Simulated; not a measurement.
Planning a GW calculation on GaP (F-43m).

```
Ga P
1.0
     0.00000    2.72525    2.72525
     2.72525    0.00000    2.72525
     2.72525    2.72525    0.00000
Ga P
1 1
Direct
  0.00000 0.00000 0.00000
  0.25000 0.25000 0.25000
```

The cell and positions come from the Crystallography Open Database and are kept as given unless a step says otherwise.

Runs so far (start PBE, PAW set soft_1 files, 6×6×6 mesh). Times are wall times on 1 × NVIDIA H100 80GB HBM3 (shared by 6 runs) with 3 threads of AMD EPYC 7R13 (Zen 3), shared host, good to a factor of about two.

```tsv
bands summed	cutoff (eV)	gap on the mesh (eV)	time
41	50	1.918	11 s
100	100	2.088	14 s
177	150	2.160	15 s
308	220	2.198	21 s
```

Q: What should the next rung give, with 486 bands and screening to 300 eV, and where is the limit?

The error falls about as one over the bands when the cutoff rises with them. A line through the two highest rungs given predicts 2.217 eV; the run gave 2.216 eV, close to it. The two highest rungs put the limit near 2.248 eV, the pair below near 2.250 eV; their difference is a rough measure of what is unsettled in bands and cutoff; the mesh is a separate error.

The 6×6×6 mesh misses a band edge: on 10×10×10 the PBE gap is 1.61 eV, so these values are not the fundamental gap, which lies some 0.05 eV lower. Limits: not at the basis limit; no spin-orbit coupling.

[Paths, hosts, dates, memory and timing lines, banners, echoed tables and standing remarks are left out of the program output.]

[Logs are printed without paths, hosts, clocks, repeated set-up lines and the standing remarks that a program may print on its own settings, such as how far it seeks lower states.]

[Runs of the session that timed out or met a known fault of the program may be left out.]

[Cells called generated may have been cut or substituted from an entry of the Crystallography Open Database or the Materials Project.]

[Hosts, paths, dates, database ids (printed as entryN), source tags and the programs' standing remarks are cut or masked in the printed files.]
